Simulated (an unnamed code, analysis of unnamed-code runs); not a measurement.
# Reproducing a measured local vibrational mode: Li vacancy with H in LiTaO3

How near does this set-up come to the measured local vibrational mode? Subject: Li vacancy with H in LiTaO3. Set-up: PBE, 80-site cell, measured lattice, 420 eV, k: the single point 1/4 1/4 1/4. The model is a cell of 80 host atoms with 1 Li taken out and 1 H put in. The frequencies come from force constants among the defect atom and its neighbours, with the masses of the isotopes named. The measured lattice removes the functional's error in the volume.

**The experiment.** O-H stretch, 1H: 3475 cm⁻¹, by FT-IR absorption (“Optical Properties of Mg, Fe, Co-Doped Near-Stoichiometric LiTaO3 Single Crystals”, 2012, pmc:5448910).

Main program and level: unnamed code; plane-wave PAW DFT, PBE; relaxation of all atoms of a defect supercell.

### Step 1. Starting point

The cell holds 80 atoms: 15 Li, 16 Ta, 48 O and 1 H. Cell: a = 10.948 Å, b = 10.948 Å, c = 10.948 Å, α = 56.2°, β = 56.2°, γ = 56.2°. It derives from LiTaO3 (space group R3c). Nearest the centre at fractional (0.606, 0.608, 0.610): H80 at 1.03 Å, O37 at 2.02 Å, O56 at 2.05 Å, O65 at 2.05 Å, O39 at 2.26 Å, O60 at 2.26 Å, O68 at 2.29 Å, Ta3 at 2.97 Å.

The host's primitive cell comes from a first run (plane-wave PAW DFT, PBE; relaxation of the host's atoms at the measured cell): vectors of 5.474, 5.474 and 5.474 Å. That is 10.57 Å³ an atom. The supercell is built on it.

### Step 2. Relaxation, charge 0

Every later number rests on the structure around the defect, so the atoms are relaxed at the host's lattice first.

File relax/input.yaml:

```yaml
relax:
  f_tol: 0.01
  max_steps: 80
  random_displacement: { amplitude: 0.02, seed: 522 }
crystal:
  lattice:
    - [5.15399998, 2.97566324, 9.18866661]
    - [-5.15399998, 2.97566324, 9.18866661]
    - [0.0, -5.95132659, 9.18866658]
  atoms:
    - { symbol: Li, position: [0.35875244, 0.35875244, 0.35875244] }
    - { symbol: Li, position: [0.10875244, 0.10875244, 0.10875244] }
    - { symbol: Ta, position: [0.499875916, 0.499875916, 0.499875916] }
    - { symbol: Ta, position: [0.249875916, 0.249875916, 0.249875916] }
    - { symbol: O, position: [0.137127677, 0.316115664, 0.442578303] }
    - { symbol: O, position: [0.316115664, 0.442578303, 0.137127677] }
    - { symbol: O, position: [0.442578303, 0.137127677, 0.316115664] }
    - { symbol: O, position: [0.192578303, 0.066115664, 0.387127677] }
    - { symbol: O, position: [0.387127677, 0.192578303, 0.066115664] }
    - { symbol: O, position: [0.066115664, 0.387127677, 0.192578303] }
    - { symbol: Li, position: [0.35875244, 0.35875244, 0.85875244] }
    - { symbol: Li, position: [0.10875244, 0.10875244, 0.60875244] }
    - { symbol: Ta, position: [0.499875916, 0.499875916, 0.999875916] }
    - { symbol: Ta, position: [0.249875916, 0.249875916, 0.749875916] }
    - { symbol: O, position: [0.137127677, 0.316115664, 0.942578303] }
    - { symbol: O, position: [0.316115664, 0.442578303, 0.637127677] }
    - { symbol: O, position: [0.442578303, 0.137127677, 0.816115664] }
    - { symbol: O, position: [0.192578303, 0.066115664, 0.887127677] }
    - { symbol: O, position: [0.387127677, 0.192578303, 0.566115664] }
    - { symbol: O, position: [0.066115664, 0.387127677, 0.692578303] }
    - { symbol: Li, position: [0.35875244, 0.85875244, 0.35875244] }
    - { symbol: Li, position: [0.10875244, 0.60875244, 0.10875244] }
    - { symbol: Ta, position: [0.499875916, 0.999875916, 0.499875916] }
    - { symbol: Ta, position: [0.249875916, 0.749875916, 0.249875916] }
    - { symbol: O, position: [0.137127677, 0.816115664, 0.442578303] }
    - { symbol: O, position: [0.316115664, 0.942578303, 0.137127677] }
    - { symbol: O, position: [0.442578303, 0.637127677, 0.316115664] }
    - { symbol: O, position: [0.192578303, 0.566115664, 0.387127677] }
    - { symbol: O, position: [0.387127677, 0.692578303, 0.066115664] }
    - { symbol: O, position: [0.066115664, 0.887127677, 0.192578303] }
    - { symbol: Li, position: [0.35875244, 0.85875244, 0.85875244] }
    - { symbol: Li, position: [0.10875244, 0.60875244, 0.60875244] }
    - { symbol: Ta, position: [0.499875916, 0.999875916, 0.999875916] }
    - { symbol: Ta, position: [0.249875916, 0.749875916, 0.749875916] }
    - { symbol: O, position: [0.137127677, 0.816115664, 0.942578303] }
    - { symbol: O, position: [0.316115664, 0.942578303, 0.637127677] }
    - { symbol: O, position: [0.442578303, 0.637127677, 0.816115664] }
    - { symbol: O, position: [0.192578303, 0.566115664, 0.887127677] }
    - { symbol: O, position: [0.387127677, 0.692578303, 0.566115664] }
    - { symbol: O, position: [0.066115664, 0.887127677, 0.692578303] }
    - { symbol: Li, position: [0.85875244, 0.35875244, 0.35875244] }
    - { symbol: Li, position: [0.60875244, 0.10875244, 0.10875244] }
    - { symbol: Ta, position: [0.999875916, 0.499875916, 0.499875916] }
    - { symbol: Ta, position: [0.749875916, 0.249875916, 0.249875916] }
    - { symbol: O, position: [0.637127677, 0.316115664, 0.442578303] }
    - { symbol: O, position: [0.816115664, 0.442578303, 0.137127677] }
    - { symbol: O, position: [0.942578303, 0.137127677, 0.316115664] }
    - { symbol: O, position: [0.692578303, 0.066115664, 0.387127677] }
    - { symbol: O, position: [0.887127677, 0.192578303, 0.066115664] }
    - { symbol: O, position: [0.566115664, 0.387127677, 0.192578303] }
    - { symbol: Li, position: [0.85875244, 0.35875244, 0.85875244] }
    - { symbol: Li, position: [0.60875244, 0.10875244, 0.60875244] }
    - { symbol: Ta, position: [0.999875916, 0.499875916, 0.999875916] }
    - { symbol: Ta, position: [0.749875916, 0.249875916, 0.749875916] }
    - { symbol: O, position: [0.637127677, 0.316115664, 0.942578303] }
    - { symbol: O, position: [0.816115664, 0.442578303, 0.637127677] }
    - { symbol: O, position: [0.942578303, 0.137127677, 0.816115664] }
    - { symbol: O, position: [0.692578303, 0.066115664, 0.887127677] }
    - { symbol: O, position: [0.887127677, 0.192578303, 0.566115664] }
    - { symbol: O, position: [0.566115664, 0.387127677, 0.692578303] }
    - { symbol: Li, position: [0.85875244, 0.85875244, 0.35875244] }
    - { symbol: Li, position: [0.60875244, 0.60875244, 0.10875244] }
    - { symbol: Ta, position: [0.999875916, 0.999875916, 0.499875916] }
    - { symbol: Ta, position: [0.749875916, 0.749875916, 0.249875916] }
    - { symbol: O, position: [0.637127677, 0.816115664, 0.442578303] }
    - { symbol: O, position: [0.816115664, 0.942578303, 0.137127677] }
    - { symbol: O, position: [0.942578303, 0.637127677, 0.316115664] }
    - { symbol: O, position: [0.692578303, 0.566115664, 0.387127677] }
    - { symbol: O, position: [0.887127677, 0.692578303, 0.066115664] }
    - { symbol: O, position: [0.566115664, 0.887127677, 0.192578303] }
    - { symbol: Li, position: [0.85875244, 0.85875244, 0.85875244] }
    - { symbol: Ta, position: [0.999875916, 0.999875916, 0.999875916] }
    - { symbol: Ta, position: [0.749875916, 0.749875916, 0.749875916] }
    - { symbol: O, position: [0.637127677, 0.816115664, 0.942578303] }
    - { symbol: O, position: [0.816115664, 0.942578303, 0.637127677] }
    - { symbol: O, position: [0.942578303, 0.637127677, 0.816115664] }
    - { symbol: O, position: [0.692578303, 0.566115664, 0.887127677] }
    - { symbol: O, position: [0.887127677, 0.692578303, 0.566115664] }
    - { symbol: O, position: [0.566115664, 0.887127677, 0.692578303] }
    - { symbol: H, position: [0.524657303, 0.623942677, 0.714968664] }
basis:
  ecutwfc: 420
  xc_grid: 2
hamiltonian:
  xc: pbe
kpoints:
  mp_grid: { grid: [1, 1, 1], shift: [0.25, 0.25, 0.25] }
scf:
  occupations: { method: fermi_dirac, width: 0.01 }
  max_iter: 120
output:
  forces: true
checkpoint:
  write: "../relax.run"
  compress: false
  write_wavefunctions: true
  write_every: 100000
```

Run with:

```sh
$ dft run input.yaml --threads 4 --pin off --max-ram 7536MiB --backend cpu --events-out ev --progress --plain --runs-dir out
```

Numbers of over 12 decimals in the logs are rounded to 6 here.

Output:

```text
[... repeated set-up lines and file paths are left out, and long positions are rounded to six places ...]
Engine: dft, aarch64-unknown-linux-gnu
Pseudopotentials: kind: paw
Pseudopotential: Li, paw, valence charge 3, recommended cutoff 420 eV (normal), Li.paw
Pseudopotential: Ta, paw, valence charge 13, recommended cutoff 420 eV (normal), Ta.paw
Pseudopotential: O, paw, valence charge 6, recommended cutoff 420 eV (normal), O.paw
Pseudopotential: H, paw, valence charge 1, recommended cutoff 420 eV (normal), H.paw
Functional definition: PBE
  parameter kappa = 0.804
  parameter beta = 0.066725
  exchange = pbe_x(kappa = kappa, mu = beta*pi^2/3)
  correlation = pbe_c(beta = beta)
Crystal: 80 atoms, lattice volume = 845.536 Å³
Basis set: ecut = 420 eV, 16489 PW (Γ), exchange–correlation on 150×150×150 points (8 copies of the dense FFT grid, shifted against one another)
Bands: 351, of which v1, the nominal top of the filled ones, is band 271 counted from 1 (270 counted from 0)
Symmetry: 1 space group operations
k-points: 1
Non-local potential: Li, projectors of the file, l = 0: 3, l = 1: 2, l = 2: 1
Non-local potential: Ta, projectors of the file, l = 0: 3, l = 1: 2, l = 2: 2, l = 3: 1
Non-local potential: O, projectors of the file, l = 0: 2, l = 1: 2, l = 2: 1
Non-local potential: H, projectors of the file, l = 0: 2, l = 1: 1
PAW form: soft (Blöchl's): semilocal exchange-correlation on the pseudo side does not see the compensation charge
PAW one-centre angular grid: Li, 110 points (default); XC on 64 Gauss nodes
PAW one-centre angular grid: Ta, 590 points (default); XC on 64 Gauss nodes
PAW one-centre angular grid: O, 110 points (default); XC on 64 Gauss nodes
PAW one-centre angular grid: H, 110 points (default); XC on 64 Gauss nodes
Initial density: superposition of atomic densities (neutral atoms: chi_scale 0, normalization atom), corrected by the library's trained network
Initial wavefunctions: pseudopotential atomic-orbital guess
Functional: x = pbe(κ = 0.804, μ = 0.219515), c = pbe(β = 0.066725)
SCF iter   1: F=—  HF=-189333.656655 eV  |F-HF|=—  |Δ(HF+E_count)|=         —  Δρ=1.91e-3  dr2=2.25e-2  ethr=1.77e-3  ⟨swp⟩=6.0  Hψ=1421  notcnv=0  defer=7
preconditioner: auto → Resta (q_TF=auto, 2.533 Å⁻¹)  ε∞=5.0  [insulator: Δε(μ)=3.573 eV  Ē_g=12.474 eV  σ=0.010 eV  W_gap=1.00  n_scr=234 (ndim 8)  ℏωp=25.0 eV  f_vac=0.019  D(μ)=0.00/eV (n_scr^D=0)  ε∞_Penn≈5.0]
SCF iter   2: F=—  HF=-189333.659744 eV  |F-HF|=—  |Δ(HF+E_count)|=   3.09e-3  Δρ=9.94e-4  dr2=4.49e-3  ethr=4.15e-6  ⟨swp⟩=2.0  Hψ=680  notcnv=0  defer=75
SCF iter   3: F=—  HF=-189333.664375 eV  |F-HF|=—  |Δ(HF+E_count)|=   4.63e-3  Δρ=4.23e-4  dr2=1.35e-3  ethr=8.29e-7  ⟨swp⟩=2.0  Hψ=471  notcnv=0  defer=75
SCF iter   4: F=—  HF=-189333.665041 eV  |F-HF|=—  |Δ(HF+E_count)|=   6.66e-4  Δρ=1.22e-4  dr2=1.22e-4  ethr=2.48e-7  ⟨swp⟩=2.0  Hψ=468  notcnv=0  defer=75
SCF iter   5: F=—  HF=-189333.665093 eV  |F-HF|=—  |Δ(HF+E_count)|=   5.17e-5  Δρ=5.73e-5  dr2=2.71e-5  ethr=2.24e-8  ⟨swp⟩=3.0  Hψ=469  notcnv=0  defer=75
SCF iter   6: F=—  HF=-189333.665099 eV  |F-HF|=—  |Δ(HF+E_count)|=   6.30e-6  Δρ=2.15e-5  dr2=3.86e-6  ethr=5.00e-9  ⟨swp⟩=3.0  Hψ=469  notcnv=0  defer=75
SCF iter   7: F=-189333.665101 eV  HF=-189333.665102 eV  |F-HF|=3.75e-7  |Δ(HF+E_count)|=   2.76e-6  Δρ=1.22e-5  dr2=1.13e-6  ethr=4.61e-10  ⟨swp⟩=4.0  Hψ=1041  notcnv=0
SCF 1 converged in 7 iterations: F = -189333.665101 eV  dr2 = 1.13e-6
  greatest PAW one-centre occupation: 1.000 electrons in one spin orbital (limit 2), on the Li atom at site 51 (counted from 0), in its partial waves of l = 0
relax step   1: F+E_penalty+E_count = -189333.66510147 eV  Δ(F+E_penalty+E_count) = +0.000e0 eV  max|allowed force component| = 3.381e0 eV/Å  Δτ_max = 0.0000 Å  (7 SCF iters, dr2 threshold 2.50e-6 eV, accepted)
[... the SCF cycles and remarks between the steps are left out from here to the last step ...]
relax step   2: F+E_penalty+E_count = -189334.50549938 eV  Δ(F+E_penalty+E_count) = -8.404e-1 eV  max|allowed force component| = 9.524e-1 eV/Å  Δτ_max = 0.1938 Å  (6 SCF iters, dr2 threshold 1.00e-4 eV, accepted)
relax step   3: F+E_penalty+E_count = -189334.59511939 eV  Δ(F+E_penalty+E_count) = -8.962e-2 eV  max|allowed force component| = 6.024e-1 eV/Å  Δτ_max = 0.1001 Å  (5 SCF iters, dr2 threshold 5.67e-5 eV, accepted)
relax step   4: F+E_penalty+E_count = -189334.64415434 eV  Δ(F+E_penalty+E_count) = -4.903e-2 eV  max|allowed force component| = 2.366e-1 eV/Å  Δτ_max = 0.1722 Å  (6 SCF iters, dr2 threshold 2.88e-5 eV, accepted)
relax step   5: F+E_penalty+E_count = -189334.66220481 eV  Δ(F+E_penalty+E_count) = -1.805e-2 eV  max|allowed force component| = 2.264e-1 eV/Å  Δτ_max = 0.1129 Å  (6 SCF iters, dr2 threshold 8.63e-6 eV, accepted)
relax step   6: F+E_penalty+E_count = -189334.66788987 eV  Δ(F+E_penalty+E_count) = -5.685e-3 eV  max|allowed force component| = 1.420e-1 eV/Å  Δτ_max = 0.0275 Å  (5 SCF iters, dr2 threshold 7.91e-6 eV, accepted)
relax step   7: F+E_penalty+E_count = -189334.66889580 eV  Δ(F+E_penalty+E_count) = -1.006e-3 eV  max|allowed force component| = 9.233e-2 eV/Å  Δτ_max = 0.0227 Å  (5 SCF iters, dr2 threshold 7.94e-6 eV, accepted)
relax step   8: F+E_penalty+E_count = -189334.67091693 eV  Δ(F+E_penalty+E_count) = -2.021e-3 eV  max|allowed force component| = 2.355e-2 eV/Å  Δτ_max = 0.0107 Å  (5 SCF iters, dr2 threshold 3.36e-6 eV, accepted)
relax step   9: F+E_penalty+E_count = -189334.67102590 eV  Δ(F+E_penalty+E_count) = -1.090e-4 eV  max|allowed force component| = 2.123e-2 eV/Å  Δτ_max = 0.0037 Å  (6 SCF iters, accepted)
SCF iter   1: F=—  HF=-189334.671042 eV  |F-HF|=—  |Δ(HF+E_count)|=         —  Δρ=1.37e-4  dr2=1.34e-4  ethr=2.95e-7  ⟨swp⟩=4.0  Hψ=765  notcnv=0  defer=75
SCF iter   2: F=—  HF=-189334.671017 eV  |F-HF|=—  |Δ(HF+E_count)|=   2.42e-5  Δρ=6.76e-5  dr2=2.50e-5  ethr=2.47e-8  ⟨swp⟩=1.0  Hψ=404  notcnv=0  defer=75
SCF iter   3: F=—  HF=-189334.671159 eV  |F-HF|=—  |Δ(HF+E_count)|=   1.41e-4  Δρ=2.97e-5  dr2=6.85e-6  ethr=4.62e-9  ⟨swp⟩=2.0  Hψ=516  notcnv=0  defer=75
SCF iter   4: F=—  HF=-189334.671158 eV  |F-HF|=—  |Δ(HF+E_count)|=   1.05e-6  Δρ=7.53e-6  dr2=4.92e-7  ethr=1.26e-9  ⟨swp⟩=2.0  Hψ=423  notcnv=0  defer=75
SCF iter   5: F=-189334.671158 eV  HF=-189334.671158 eV  |F-HF|=1.73e-8  |Δ(HF+E_count)|=   2.07e-8  Δρ=2.48e-6  dr2=5.50e-8  ethr=1.85e-11  ⟨swp⟩=5.0  Hψ=994  notcnv=0
SCF 10 converged in 5 iterations: F = -189334.671158 eV  dr2 = 5.50e-8
relax step  10: F+E_penalty+E_count = -189334.67115754 eV  Δ(F+E_penalty+E_count) = -1.316e-4 eV  max|allowed force component| = 6.096e-3 eV/Å  Δτ_max = 0.0017 Å  (5 SCF iters, accepted)
NSCF: frozen V_eff on 1 k-points
the band table was solved once a step of the walk had ended and its energy, with any forces and stress, was formed, with the checks that follow a solve (1445 applications of the Hamiltonian). They found nothing against the state; [...]
SCF converged after 5 iterations
Free energy (F): -189334.671158 eV
Harris-Foulkes:  -189334.671158 eV  (|F-HF|=1.73e-8)
Internal energy: -189334.671158 eV  (E = F + TS)
E sigma→0 (E₀):  -189334.671158 eV
Fermi energy:    9.614364 eV
--- Per-component energies (eV) ---
  E_band       = -4691.421840
  E_kinetic    = 14593.593448
  E_local      = -31898.907762  (includes V_loc(G=0)·N_el)
  E_nonlocal   = 2036.431736
  E_hartree    = 11153.370019
  E_xc         = -7209.989196
  E_vxc        = -8005.352386  (∫ρ·V_xc dr)
  E_paw        = -142259.636009  (= ΣΔE_a)
  E_vpaw       = -3724.046729  (= ΣTr[D̂ρ^β])
  E_aug_tail   = 0.120327  (compensation charges beyond the density's cutoff)
  E_ewald      = -35749.653720
  E_smearing   = -0.000000  (= −TS)
  E_closure    = -0.000000  (closes the sum)
  Σ components = -189334.671158   (vs F -189334.671158, Δ=0.00e0)
--- Forces (eV/Å), atoms counted from 1 ---
  atom   1  Li     0.00059219     0.00032036     0.00155702
  atom   2  Li     0.00008797    -0.00042867     0.00007800
  [... 10 atoms left out ...]
  atom  13  Ta    -0.00609515    -0.00180047     0.00311463
  [... 20 atoms left out ...]
  atom  34  Ta     0.00528258     0.00073924     0.00169352
  [... 1 atom left out ...]
  atom  36  O      0.00024209     0.00074477     0.00139477
  atom  37  O      0.00104412     0.00271759    -0.00019440
  [... 1 atom left out ...]
  atom  39  O     -0.00029586     0.00032330    -0.00116942
  [... 16 atoms left out ...]
  atom  56  O      0.00065312     0.00033445    -0.00031019
  [... 3 atoms left out ...]
  atom  60  O     -0.00155273     0.00114495    -0.00257374
  [... 4 atoms left out ...]
  atom  65  O      0.00026923    -0.00099152     0.00018618
  [... 2 atoms left out ...]
  atom  68  O      0.00047367    -0.00245153    -0.00230778
  [... 11 atoms left out ...]
  atom  80  H     -0.00137490    -0.00237729     0.00037611
  max |Σ_I F_I| component: 5.18e-5 eV/Å
--- Band table (eV) ---
  k-point 0: bands = ["-59.4792", "-59.4197", "-59.3939", "-59.3565", [... 343 left out ...] "17.9595", "17.9905", "18.0247", "18.0767"]
--- Relaxed structure (10 steps of the walk, 10 accepted, 0 SCFs on fresh bases) ---
  F+E_penalty+E_count = -189334.67115754 eV   max|allowed force component| = 6.096e-3 eV/Å
  atoms:
    - { symbol: Li, position: [0.352594, 0.355739, 0.368918] }
    - { symbol: Li, position: [0.113060, 0.106980, 0.104429] }
    [... 10 atoms left out ...]
    - { symbol: Ta, position: [0.502855, 0.488925, 1.016367] }
    [... 20 atoms left out ...]
    - { symbol: Ta, position: [0.245184, 0.753616, 0.745153] }
    [... 1 atom left out ...]
    - { symbol: O, position: [0.315734, 0.942243, 0.635098] }
    - { symbol: O, position: [0.452848, 0.635925, 0.808119] }
    [... 1 atom left out ...]
    - { symbol: O, position: [0.380631, 0.695102, 0.564767] }
    [... 16 atoms left out ...]
    - { symbol: O, position: [0.820022, 0.436321, 0.641725] }
    [... 3 atoms left out ...]
    - { symbol: O, position: [0.562705, 0.382935, 0.694821] }
    [... 4 atoms left out ...]
    - { symbol: O, position: [0.639209, 0.822305, 0.436107] }
    [... 2 atoms left out ...]
    - { symbol: O, position: [0.693925, 0.562863, 0.382419] }
    [... 11 atoms left out ...]
    - { symbol: H, position: [0.548036, 0.626119, 0.714447] }
```

Wall time 2.4 min (4 threads of Arm Neoverse V1, shared host); peak memory 2 GiB; 9.1 min of CPU time.

(Continued in part 2 of 2.)

[Logs are printed without paths, hosts, clocks, repeated set-up lines and the standing remarks that a program may print on its own settings, such as how far it seeks lower states.]

[Hosts, paths, dates, database ids (printed as entryN), source tags and the programs' standing remarks are cut or masked in the printed files.]

[For some hosts the program warned that the k-mesh of the response run may be too coarse for force constants and the static dielectric constant; such warnings are not shown here.]
